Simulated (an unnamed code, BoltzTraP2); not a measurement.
## Carriers in MgO

How do electrons and holes move in MgO? Find the band edges, their curvature and the transport coefficients against doping.

Main program and level: unnamed code; DFT PBEsol, scalar-relativistic, plane waves, PAW.

### Step 1. The structure

Symmetry: P-6m2, No. 187, hexagonal system. The conventional cell has a = 2.938 Å, b = 2.938 Å, c = 2.680 Å, α = 90.00°, β = 90.00°, γ = 120.00°. Mg has 6 O at 2.16 Å nearest. Nearest to O lie 6 Mg at 2.16 Å. Farther neighbours and most contacts between anions are not listed.

As a file:

```cif
data_structure
_symmetry_space_group_name_H-M 'P-6m2'
_symmetry_Int_Tables_number 187
_cell_length_a 2.9380
_cell_length_b 2.9380
_cell_length_c 2.6797
_cell_angle_alpha 90.000
_cell_angle_beta 90.000
_cell_angle_gamma 120.000
_cell_volume 20.03
loop_
_atom_site_label
_atom_site_type_symbol
_atom_site_symmetry_multiplicity
_atom_site_Wyckoff_symbol
_atom_site_fract_x
_atom_site_fract_y
_atom_site_fract_z
_atom_site_occupancy
Mg1 Mg 1 a 0.00000 0.00000 0.00000 1
O1 O 1 d 0.33333 0.66667 0.50000 1
```

### Step 2. A first look on a coarse mesh

A coarse mesh with broad smearing shows cheaply whether there is a gap and how far the cell is from rest. The later settings follow from it.

Input file input.yaml:

```yaml
crystal:
  lattice:
    - [2.938021, 0.0, 0.0]
    - [-1.46901, 2.544401, 0.0]
    - [0.0, 0.0, 2.67968]
  atoms:
    - { symbol: Mg, position: [0.0, 0.0, 0.0] }
    - { symbol: O, position: [0.333333, 0.666667, 0.5] }
kpoints:
  mp_grid: { grid: [9, 9, 6] }
hamiltonian:
  xc: pbesol
scf:
  occupations: { method: gaussian, width: 0.1 }
output:
  forces: true
  stress: true
  eigenvalues: true
```

Command:

```bash
$ dft run input.yaml --threads 2 --pin off --max-ram 5120MiB --backend cpu --events-out ev --progress --plain --runs-dir out
```

Numbers of over 12 decimals in the logs are rounded to 6 here.

The log of the run:

```text
Warning: the atoms were moved onto the symmetric positions of the space group found under crystal.symmetry.tolerance 1.0e-5 (fractional; no operation is sought that the atoms, as they stand in a round, miss by more than twice it, and no atom is moved by as much as it), and the run uses the moved positions. Before a round's move an operation carried an atom to 1.47e-6 Å from where it should land, the largest such dist [...]
Engine: dft, aarch64-unknown-linux-gnu
Pseudopotentials: kind: paw
Pseudopotential: Mg, paw, valence charge 10, recommended cutoff 420 eV (normal), Mg.paw
Pseudopotential: O, paw, valence charge 6, recommended cutoff 420 eV (normal), O.paw
Functional definition: PBEsol
  exchange = pbesol_x
  correlation = pbesol_c
Crystal: 2 atoms, lattice volume = 20.032 Å³
Basis set: ecut = 420 eV, 393 PW (Γ), exchange–correlation on 40×40×36 points (8 copies of the dense FFT grid, shifted against one another)
Bands: 12, of which v1, the nominal top of the filled ones, is band 8 counted from 1 (7 counted from 0)
Symmetry: 12 space group operations
Space group: P-6m2 (ITA 187), of the structure as read, at distance tolerance 2.7e-5 Å
k-points: 48 of 486 (time reversal used)
Non-local potential: Mg, projectors of the file, l = 0: 3, l = 1: 2, l = 2: 1
Non-local potential: O, projectors of the file, l = 0: 2, l = 1: 2, l = 2: 1
PAW form: soft (Blöchl's): semilocal exchange-correlation on the pseudo side does not see the compensation charge
PAW frozen core: Mg, regenerated for the run's functional, and the local potential with it (the file was generated under x = pbe(κ = 0.804, μ = 0.219515), c = pbe(β = 0.066725))
PAW frozen core: O, regenerated for the run's functional, and the local potential with it (the file was generated under x = pbe(κ = 0.804, μ = 0.219515), c = pbe(β = 0.066725))
PAW one-centre angular grid: Mg, 110 points (default); XC on 64 Gauss nodes
PAW one-centre angular grid: O, 110 points (default); XC on 64 Gauss nodes
Initial density: superposition of atomic densities (neutral atoms: chi_scale 0, normalization atom), corrected by the library's trained network
Initial wavefunctions: pseudopotential atomic-orbital guess
Functional: x = pbesol(κ = 0.804, μ = 0.123457), c = pbesol(β = 0.046)
SCF iter   1: F=—  HF=-2475.191786 eV  |F-HF|=—  |Δ(HF+E_count)|=         —  Δρ=1.54e-2  dr2=4.02e-2  ethr=1.77e-3  ⟨swp⟩=5.0  Hψ=3382  notcnv=0
preconditioner: auto → none  [insulator: Δε(μ)=2.752 eV  Ē_g=17.400 eV  σ=0.100 eV  W_gap=1.00  n_scr=8 (ndim 8)  ℏωp=23.5 eV  f_vac=0.000  D(μ)=0.00/eV (n_scr^D=0)  ε∞_Penn≈2.8]
SCF iter   2: F=—  HF=-2475.181295 eV  |F-HF|=—  |Δ(HF+E_count)|=   1.05e-2  Δρ=4.43e-3  dr2=4.20e-3  ethr=2.51e-4  ⟨swp⟩=1.8  Hψ=1033  notcnv=0
SCF iter   3: F=—  HF=-2475.180235 eV  |F-HF|=—  |Δ(HF+E_count)|=   1.06e-3  Δρ=6.69e-4  dr2=5.70e-5  ethr=2.62e-5  ⟨swp⟩=2.0  Hψ=680  notcnv=0
SCF iter   4: F=—  HF=-2475.180210 eV  |F-HF|=—  |Δ(HF+E_count)|=   2.43e-5  Δρ=5.59e-5  dr2=4.72e-7  ethr=3.56e-7  ⟨swp⟩=2.1  Hψ=733  notcnv=0
iter 5 did not close the SCF: its close was put off for the readings that it lacked (scf_convergence_deferred on its scf_iter line)
SCF iter   5: F=-2475.180210 eV  HF=-2475.180210 eV  |F-HF|=2.03e-9  |Δ(HF+E_count)|=   6.71e-8  Δρ=5.71e-6  dr2=2.39e-9  ethr=2.95e-9  ⟨swp⟩=2.1  Hψ=744  notcnv=0
SCF iter   6: F=-2475.180210 eV  HF=-2475.180210 eV  |F-HF|=6.00e-11  |Δ(HF+E_count)|=   3.24e-9  Δρ=6.94e-7  dr2=2.98e-11  ethr=1.49e-11  ⟨swp⟩=1.9  Hψ=1833  notcnv=0
SCF 1 converged in 6 iterations: F = -2475.180210 eV  dr2 = 2.98e-11
  greatest PAW one-centre occupation: 1.000 electrons in one spin orbital (limit 2), on the Mg atom at site 0 (counted from 0), in its partial waves of l = 0
SCF converged after 6 iterations
Free energy (F): -2475.180210 eV
Harris-Foulkes:  -2475.180210 eV  (|F-HF|=6.00e-11)
Internal energy: -2475.180210 eV  (E = F + TS)
E sigma→0 (E₀):  -2475.180210 eV
Fermi energy:    9.262904 eV
--- Per-component energies (eV) ---
  E_band       = -305.818398
  E_kinetic    = 253.501100
  E_local      = -1658.196247  (includes V_loc(G=0)·N_el)
  E_nonlocal   = 143.777319
  E_hartree    = 574.937657
  E_xc         = -103.391465
  E_vxc        = -133.192723  (∫ρ·V_xc dr)
  E_paw        = -433.129362  (= ΣΔE_a)
  E_vpaw       = -61.585436  (= ΣTr[D̂ρ^β])
  E_aug_tail   = 0.002428  (compensation charges beyond the density's cutoff)
  E_ewald      = -1252.775792
  E_core_change = 0.094150  (= ΣΔE_core)
  E_smearing   = -0.000000  (= −TS)
  E_closure    = 0.000000  (closes the sum)
  Σ components = -2475.180210   (vs F -2475.180210, Δ=0.00e0)
--- Forces (eV/Å), atoms counted from 1 ---
  atom   1  Mg    -0.00000000    -0.00000000     0.00000000
  atom   2  O      0.00000000     0.00000000     0.00000000
  max |Σ_I F_I| component: 7.17e-17 eV/Å
--- Stress (GPa, compression-positive) ---
       -3.821593       0.000000       0.000000
        0.000000      -3.821593       0.000000
        0.000000       0.000000      -3.971919
  P = ⅓ Tr σ = -3.8717 GPa (-38.717 kbar)
--- Band table (eV; the first three rows and the last of 48) ---
  k-point 0: bands = [... 4 lower, -9.5647, 7.1945, 7.1945, 7.3961, 10.7224, 19.5260, 23.2707, 23.2707]
  k-point 1: bands = [... 4 lower, -9.3170, 5.6721, 7.3156, 7.3156, 12.0405, 19.6416, 23.6262, 23.6262]
  k-point 2: bands = [... 4 lower, -8.7597, 3.3743, 7.5702, 7.5702, 14.0454, 18.5769, 24.5881, 24.5881]
  k-point 47: bands = [... 4 lower, -7.6433, 4.2678, 5.2890, 5.3072, 14.0216, 18.2288, 21.1193, 22.3816]
```

Wall time 0.66 s (2 threads of Arm Neoverse V2, shared host); peak memory 0.25 GiB.

Reading the cycles: dr2 is the Hartree energy of the density residual (eV), the measure of convergence; HF is the Harris–Foulkes estimate of the energy, which meets the free energy F at convergence.

A gap read on the k-mesh alone can miss the band edges.

This step gave:

* free energy: -2475.1802 eV
* pressure: -3.872 GPa
* energy per atom: -1237.5901 eV
* volume per atom: 10.02 Å³
* VBM k: 0.3333, 0.3333, 0
* CBM k: 0, 0, 0
* gap on the ground-state mesh: 2.921 eV
* direct gap on the ground-state mesh: 3.326 eV

The cell starts stretched (-3.9 GPa), and the mesh shows a gap of 2.92 eV.

### Step 3. Relaxation

Gaps and masses hang on the geometry, which is therefore relaxed at this level first.

input.yaml, the sections that differ from step 2:

```yaml
kpoints:
  mp_grid: { grid: [9, 9, 8] }
scf:
  occupations: { method: gaussian, width: 0.02 }
output:
  forces: true
  stress: true
  eigenvalues: true
  write_density: true
  write_potential: true
  elf: true
  volumetric_format: npy
relax:
  adjacent_minimum: "off"
  f_tol: 0.005
  max_steps: 80
  cell: { stress_tol: 0.05 }
# crystal, hamiltonian: as in step 2
```

The log of the run:

```text
[...]
Crystal: 2 atoms, lattice volume = 20.032 Å³
Basis set: ecut = 420 eV, 393 PW (Γ), exchange–correlation on 40×40×36 points (8 copies of the dense FFT grid, shifted against one another)
Bands: 12, of which v1, the nominal top of the filled ones, is band 8 counted from 1 (7 counted from 0)
Symmetry: 12 space group operations
[...]
k-points: 60 of 648 (time reversal used)
[...]
SCF iter   1: F=—  HF=-2475.191838 eV  |F-HF|=—  |Δ(HF+E_count)|=         —  Δρ=1.54e-2  dr2=4.02e-2  ethr=1.77e-3  ⟨swp⟩=6.0  Hψ=4196  notcnv=0
[...]
SCF iter   6: F=-2475.180847 eV  HF=-2475.180847 eV  |F-HF|=5.50e-11  |Δ(HF+E_count)|=   1.02e-9  Δρ=1.30e-6  dr2=1.23e-10  ethr=1.32e-11  ⟨swp⟩=5.0  Hψ=3572  notcnv=0
SCF 1 converged in 6 iterations: F = -2475.180847 eV  dr2 = 1.23e-10
[...]
relax step   1: F+E_penalty+E_count = -2475.18084716 eV  Δ(F+E_penalty+E_count) = +0.000e0 eV  max|allowed force component| = 2.891e-17 eV/Å  Δτ_max = 0.0000 Å  P = -3.867 GPa  Ω = 20.032 Å³  (6 SCF iters, dr2 threshold 1.00e-7 eV, accepted)
Crystal: 2 atoms, lattice volume = 19.771 Å³
[...]
iter 1 solved again at ethr=1.43e-6 eV; its pass at ethr=3.10e-3 eV (dr2=2.30e-4 eV) is discarded
[...]
SCF iter   6: F=-2475.186516 eV  HF=-2475.186516 eV  |F-HF|=4.55e-13  |Δ(HF+E_count)|=  5.82e-11  Δρ=1.07e-7  dr2=5.85e-13  ethr=1.00e-12  ⟨swp⟩=3.9  Hψ=3210  notcnv=0
SCF 2 converged in 6 iterations: F = -2475.186516 eV  dr2 = 5.85e-13
relax step   2: F+E_penalty+E_count = -2475.18651612 eV  Δ(F+E_penalty+E_count) = -5.669e-3 eV  max|allowed force component| = 3.816e-17 eV/Å  Δτ_max = 0.0000 Å  P = -2.104 GPa  Ω = 19.771 Å³  energy of the carried Pulay correction = +1.032e-3 eV  (6 SCF iters, dr2 threshold 2.00e-7 eV, accepted)
Crystal: 2 atoms, lattice volume = 19.465 Å³
[...]
SCF iter   6: F=-2475.189562 eV  HF=-2475.189562 eV  |F-HF|=9.09e-13  |Δ(HF+E_count)|=  4.23e-11  Δρ=1.29e-7  dr2=1.66e-12  ethr=1.00e-12  ⟨swp⟩=4.1  Hψ=3248  notcnv=0
SCF 3 converged in 6 iterations: F = -2475.189562 eV  dr2 = 1.66e-12
relax step   3: F+E_penalty+E_count = -2475.18956151 eV  Δ(F+E_penalty+E_count) = -3.045e-3 eV  max|allowed force component| = 1.821e-17 eV/Å  Δτ_max = 0.0000 Å  P = +0.298 GPa  Ω = 19.465 Å³  energy of the carried Pulay correction = +2.265e-3 eV  (6 SCF iters, dr2 threshold 2.00e-7 eV, accepted)
[...]
relax step   4: F+E_penalty+E_count = -2475.18958214 eV  Δ(F+E_penalty+E_count) = -2.062e-5 eV  max|allowed force component| = 8.558e-17 eV/Å  Δτ_max = 0.0000 Å  P = +0.018 GPa  Ω = 19.493 Å³  energy of the carried Pulay correction = +2.148e-3 eV  (6 SCF iters, dr2 threshold 2.00e-7 eV, accepted)
[...]
relax step   5: F+E_penalty+E_count = -2475.18957206 eV  Δ(F+E_penalty+E_count) = +1.007e-5 eV  max|allowed force component| = 2.862e-17 eV/Å  Δτ_max = 0.0000 Å  P = +0.001 GPa  Ω = 19.496 Å³  energy of the carried Pulay correction = +2.136e-3 eV  (6 SCF iters, accepted)
[...]
relax step   6: F+E_penalty+E_count = -2475.18777231 eV  Δ(F+E_penalty+E_count) = +1.800e-3 eV  max|allowed force component| = 3.845e-17 eV/Å  Δτ_max = 0.0000 Å  P = -0.181 GPa  Ω = 19.496 Å³  stress off target by 1.86e-1 GPa  SCF on the basis re-selected at this cell (its energy is not comparable with the rows above)  (6 SCF iters)
[...]
relax step   7: F+E_penalty+E_count = -2475.18787921 eV  Δ(F+E_penalty+E_count) = -1.069e-4 eV  max|allowed force component| = 1.908e-17 eV/Å  Δτ_max = 0.0000 Å  P = -0.002 GPa  Ω = 19.473 Å³  energy of the carried Pulay correction = +9.335e-5 eV  (6 SCF iters, accepted)
[...]
SCF iter   8: F=-2475.187791 eV  HF=-2475.187791 eV  |F-HF|=9.09e-13  |Δ(HF+E_count)|=  9.09e-13  Δρ=1.13e-10  dr2=8.34e-19  ethr=1.00e-12  ⟨swp⟩=1.9  Hψ=1746  notcnv=0
SCF 8 converged in 8 iterations: F = -2475.187791 eV  dr2 = 8.34e-19
relax step   8: F+E_penalty+E_count = -2475.18779081 eV  Δ(F+E_penalty+E_count) = +8.840e-5 eV  max|allowed force component| = 5.725e-17 eV/Å  Δτ_max = 0.0000 Å  P = -0.007 GPa  Ω = 19.473 Å³  stress off target by 7.00e-3 GPa  SCF on the basis re-selected at this cell (its energy is not comparable with the rows above)  (8 SCF iters)
[...]
SCF converged after 8 iterations
Free energy (F): -2475.187791 eV
[...]
Internal energy: -2475.187791 eV  (E = F + TS)
E sigma→0 (E₀):  -2475.187791 eV
Fermi energy:    9.708209 eV
[...]
--- Stress (GPa, compression-positive) ---
       -0.007004       0.000000       0.000000
        0.000000      -0.007004       0.000000
        0.000000       0.000000      -0.006158
  P = ⅓ Tr σ = -0.0067 GPa (-0.067 kbar)
--- Band table (eV; the first three rows and the last of 60) ---
  k-point 0: bands = [... 4 lower, -9.3668, 7.5293, 7.5293, 7.7233, 11.2789, 19.9589, 23.8756, 23.8756]
  k-point 1: bands = [... 4 lower, -9.2170, 6.6007, 7.6016, 7.6016, 12.1326, 20.1189, 24.0725, 24.0725]
  k-point 2: bands = [... 4 lower, -8.8267, 4.7050, 7.7814, 7.7814, 13.5791, 19.8743, 24.6377, 24.6377]
  k-point 59: bands = [... 4 lower, -7.3408, 4.5142, 5.5552, 5.5691, 14.4304, 18.8570, 21.7944, 22.9688]
--- Relaxed structure (6 steps of the walk, 6 accepted, 2 SCFs on fresh bases) ---
  F+E_penalty+E_count = -2475.18779081 eV   max|allowed force component| = 5.725e-17 eV/Å   (the final SCF, on the basis selected at the relaxed cell)
  cell:  # Å, volume = 19.4727 Å³
    - [2.908939, -2.8581764140774733e-7, 0.0]
    - [-1.454469, 2.519215, 0.0]
    - [0.0, 0.0, 2.657208]
  atoms:
    - { symbol: Mg, position: [-1.8503699430566208e-17, -1.8503725900345813e-17, 0.0] }
    - { symbol: O, position: [0.333333, 0.666667, 0.5] }
```

It took 7.5 s on 2 threads; peak memory 0.28 GiB; 14 s of CPU time.

Relaxation path:

| step | energy less that of the first step (eV) | largest force component (eV/Å) | pressure (GPa) | volume (Å³) |
| --- | --- | --- | --- | --- |
| 1 | 0.0000 | 0.0000 | -3.87 | 20.03 |
| 2 | -0.0057 | 0.0000 | -2.10 | 19.77 |
| 3 | -0.0087 | 0.0000 | 0.30 | 19.46 |
| 4 | -0.0087 | 0.0000 | 0.02 | 19.49 |
| 5 | -0.0087 | 0.0000 | 0.00 | 19.50 |
| 6* | -0.0069 | 0.0000 | -0.18 | 19.50 |
| 7 | -0.0070 | 0.0000 | 0.00 | 19.47 |
| 8* | -0.0069 | 0.0000 | -0.01 | 19.47 |

Relaxation steps marked * repeat the geometry before them on a plane-wave basis chosen anew for their cell, so energy and pressure can jump there.

Forces are held to the 12 operations that the run works with; a distortion that breaks them can't arise in this run.

| conventional cell, symmetrised | before | after | change |
| --- | --- | --- | --- |
| a (Å) | 2.938 | 2.909 | -1.0 % |
| b (Å) | 2.938 | 2.909 | -1.0 % |
| c (Å) | 2.680 | 2.657 | -0.8 % |
| volume (Å³/atom) | 10.02 | 9.74 | -2.8 % |

The relaxed structure:

```xyz
2
Lattice="2.9089 0.0000 0.0000 -1.4545 2.5192 0.0000 0.0000 0.0000 2.6572" Properties=species:S:1:pos:R:3 pbc="T T T"
Mg    0.0000    0.0000    0.0000
O     0.0000    1.6795    1.3286
```

Numbers from this step:

* free energy: -2475.1878 eV
* pressure: -0.006722 GPa
* energy per atom: -1237.5939 eV
* volume per atom: 9.736 Å³
* gap on the ground-state mesh: 3.141 eV
* direct gap on the ground-state mesh: 3.556 eV

Electrostatic potential energy in the ac plane at fractional y = 0.667, with atoms of O within 0.2 Å of it. With pseudopotentials it is smooth inside the atoms' cores, unlike the true potential.

Ten even steps from '0' (-37 eV) to '9' (12 eV):
```
889999999987777
899999999988888
999998999998888
999744479999999
997311137999999
995100015999999
994100014999999
995100015999999
997311137999999
999744479999999
999998999998888
899999999988888
889999999987777
889999999887777
```
Columns run along a (2.9 Å; values clipped at the 3rd and 97th percentile), rows up along c (2.7 Å). Atoms in or near the plane, at fractional coordinates: O at (0.33, 0.50).

Valence density in the ac plane at fractional y = 0.667, with atoms of O within 0.2 Å of it. It is the smooth field of the valence electrons, not physical close to the nuclei.

Ten even steps from '_' (0.1 e/Å³) to '@' (7.6 e/Å³):
```
______________________________
______________________________
__________..__________________
______..::::::..______________
____..--++**++--..____________
____::++%%@@%%++::____________
__..::++@@@@@@++::..__________
____::++%%@@%%++::____________
____..--++**++--..____________
______..::::::..______________
__________..__________________
______________________________
______________________________
______________________________
```
Columns run along a (2.9 Å), rows up along c (2.7 Å). Atoms in or near the plane, at fractional coordinates: O at (0.33, 0.50).

ELF in the ac plane at fractional y = 0.667, with atoms of O within 0.2 Å of it. It is the smooth field of the valence electrons, not physical close to the nuclei.

Ten even steps from '_' (0.02) to '@' (0.82):
```
____..::::::::::..____________
__::==++******++==::__________
::++##%%@@@@@@%%##++::________
==%%@@@@@@@@@@@@@@%%==..____..
**@@@@@@@@%%@@@@@@@@**::____::
##@@@@@@**==**@@@@@@##--____--
##@@@@%%==::==%%@@@@##--....--
##@@@@@@**==**@@@@@@##--____--
**@@@@@@@@%%@@@@@@@@**::____::
==%%@@@@@@@@@@@@@@%%==..____..
::++##%%@@@@@@%%##++::________
__::==++******++==::__________
____..::::::::::..____________
______________________________
```
Columns run along a (2.9 Å), rows up along c (2.7 Å). Atoms in or near the plane, at fractional coordinates: O at (0.33, 0.50).

### Step 4. Tighter thresholds

The runs that follow take small differences, which need a base closer to rest than an ordinary relaxation gives.

Input file input.yaml:

```yaml
crystal:
  lattice:
    - [2.9089386676, -2.858e-07, 0.0]
    - [-1.4544690863, 2.5192149271, 0.0]
    - [0.0, 0.0, 2.6572080787]
  atoms:
    - { symbol: Mg, position: [0.0, 0.0, 0.0] }
    - { symbol: O, position: [0.3333333333, 0.6666666667, 0.5] }
kpoints:
  mp_grid: { grid: [9, 9, 8] }
hamiltonian:
  xc: pbesol
scf:
  occupations: { method: fixed }
output:
  forces: true
  stress: true
  eigenvalues: true
relax:
  adjacent_minimum: "off"
  f_tol: 0.001
  max_steps: 60
  cell: { stress_tol: 0.01 }
```

The log of the run:

```text
[...]
Crystal: 2 atoms, lattice volume = 19.473 Å³
Basis set: ecut = 420 eV, 393 PW (Γ), exchange–correlation on 40×40×36 points (8 copies of the dense FFT grid, shifted against one another)
Bands: 12, of which v1, the nominal top of the filled ones, is band 8 counted from 1 (7 counted from 0)
Symmetry: 12 space group operations
[...]
k-points: 60 of 648 (time reversal used)
[...]
k-point 59: bands = [... 4 lower, -7.3408, 4.5142, 5.5552, 5.5691, 14.4304, 18.8570, 21.7944, 22.9688]
--- Relaxed structure (1 steps of the walk, 1 accepted, 1 SCFs on fresh bases) ---
[...]
cell:  # Å, volume = 19.4727 Å³
    - [2.908939, -2.8579419172418747e-7, 0.0]
    - [-1.454469, 2.519215, 0.0]
    - [0.0, 0.0, 2.6572080787]
  atoms:
    - { symbol: Mg, position: [0.0, -3.700743415524894e-17, 0.0] }
    - { symbol: O, position: [0.333333, 0.666667, 0.500000] }
[key lines of the parts left out:]
SCF converged after 5 iterations
Free energy (F): -2475.187791 eV
Fermi energy:    8.137430 eV
P = ⅓ Tr σ = -0.0067 GPa (-0.067 kbar)
```

Wall time 1.9 s (2 threads); peak memory 0.27 GiB; 3.6 s of CPU time.

Little changed from the start: no atom moved by 0.005 Å and no cell edge by 0.1 %.

[end of part 1 of 3]

[Launcher and loader lines and one remark on files are left out of these logs.]

[Logs are printed without paths, hosts, clocks, repeated set-up lines and the standing remarks that a program may print on its own settings, such as how far it seeks lower states.]

[Hosts, paths, dates, database ids (printed as entryN), source tags and the programs' standing remarks are cut or masked in the printed files.]
